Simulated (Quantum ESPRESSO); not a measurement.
## Na: heat capacity C_V against temperature, fitted and tested on a withheld row

The database entry behind the starting cell differs from later determinations by our own check (0.1 to 0.3 % short, probably kX units), so it need not match the best structure at ambient conditions.

System: Na, 1 Na in the cell, space group Im-3m. Cell as run: a = 3.511, b = 3.511, c = 3.511 Å, angles 109.5, 109.5, 109.5°, 1 atoms. From the study “Na (Im-3m): electron-phonon coupling”.

Method: DFT LDA, scalar-relativistic, plane waves, PseudoDojo norm-conserving pseudopotentials (Quantum ESPRESSO 7.5). Settings shared by all rows: cutoff 88 Ry, 12×12×12 k-mesh, Marzari-Vanderbilt occupations, smearing width 0.02 Ry, 4×4×4 q-mesh, acoustic sum rule “crystal”, DOS mesh 16×16×16. These are harmonic frequencies at zero temperature: anharmonic shifts and linewidths and thermal expansion are left out.

Harmonic thermodynamic functions per atom, summed over the density of states scaled to three modes an atom; melting is ignored.

The table, with one value held back:

| temperature (K) | heat capacity C_V (J/mol-atom/K) |
| --- | --- |
| 0 | 0.00 |
| 50 | 14.54 |
| 100 | 21.41 |
| 200 | ? |
| 300 | 24.51 |
| 400 | 24.70 |
| 500 | 24.78 |
| 600 | 24.83 |
| 700 | 24.86 |
| 800 | 24.88 |
| 900 | 24.89 |
| 1000 | 24.90 |

Q: Choose a law, fit it, and give the withheld heat capacity C_V (temperature = 200 K).

**Law.** At high temperature the harmonic heat capacity approaches 3R as C_V = 3R (1 − Θ²/20T² + b/T⁴), a parabola in 1/T², with Θ the second-moment Debye temperature. Only rows above 0.85 × 3R are used. In symbols, C_V = c0 + c1 w + c2 w², w = 10⁴/T², with heat capacity C_V in J/mol-atom/K.

**Fit.** Least squares on 9 rows gives c0 = 24.9388, c1 = -3.8944 and c2 = 0.36561.

| temperature (K) | w | computed | fit | computed − fit |
| --- | --- | --- | --- | --- |
| 100 | 1 | 21.41 | 21.410 | 0.000 |
| 300 | 0.11111 | 24.51 | 24.511 | -0.001 |
| 400 | 0.0625 | 24.70 | 24.697 | 0.003 |
| 500 | 0.04 | 24.78 | 24.784 | -0.004 |
| 600 | 0.027778 | 24.83 | 24.831 | -0.001 |
| 700 | 0.020408 | 24.86 | 24.859 | 0.001 |
| 800 | 0.015625 | 24.88 | 24.878 | 0.002 |
| 900 | 0.012346 | 24.89 | 24.891 | -0.001 |
| 1000 | 0.01 | 24.90 | 24.900 | 0.000 |

The intercept, 24.94, stands against 3R = 24.94 J/(mol K). From the linear term, Θ = √(−20 × 10⁴ c1 / c0) = 177 K.

**Prediction.** At temperature = 200 K, w = 0.25, so the law predicts 23.988 J/mol-atom/K. The computed value is 23.98 J/mol-atom/K, 0.008 below the prediction (under 0.1 % of it). The row lies between fitted rows, so this is an interpolation. The miss is 4.5 times the rms residual of the fit, 0.002.

Wall times in the study that this comes from, which may hold more runs than are used here (LDA, Na, 1 atom, k-mesh 12×12×12, cutoff 88 Ry, q-mesh 4×4×4), on shared hosts:

| program | run | hardware | wall time |
| --- | --- | --- | --- |
| Quantum ESPRESSO's ph.x | phonons by linear response | 4 MPI ranks of Intel Xeon at 2.50GHz (Skylake/Cascade Lake) | 68 min |
| Quantum ESPRESSO's matdyn.x | phonon density of states, Eliashberg function | 1 thread of Intel Xeon at 2.50GHz (Skylake/Cascade Lake) | 30 s |

Each time is that of one step. Some steps read the files of earlier runs, which need not all be listed here.

[Hosts, paths, dates, database ids (printed as entryN), source tags and the programs' standing remarks are cut or masked in the printed files.]
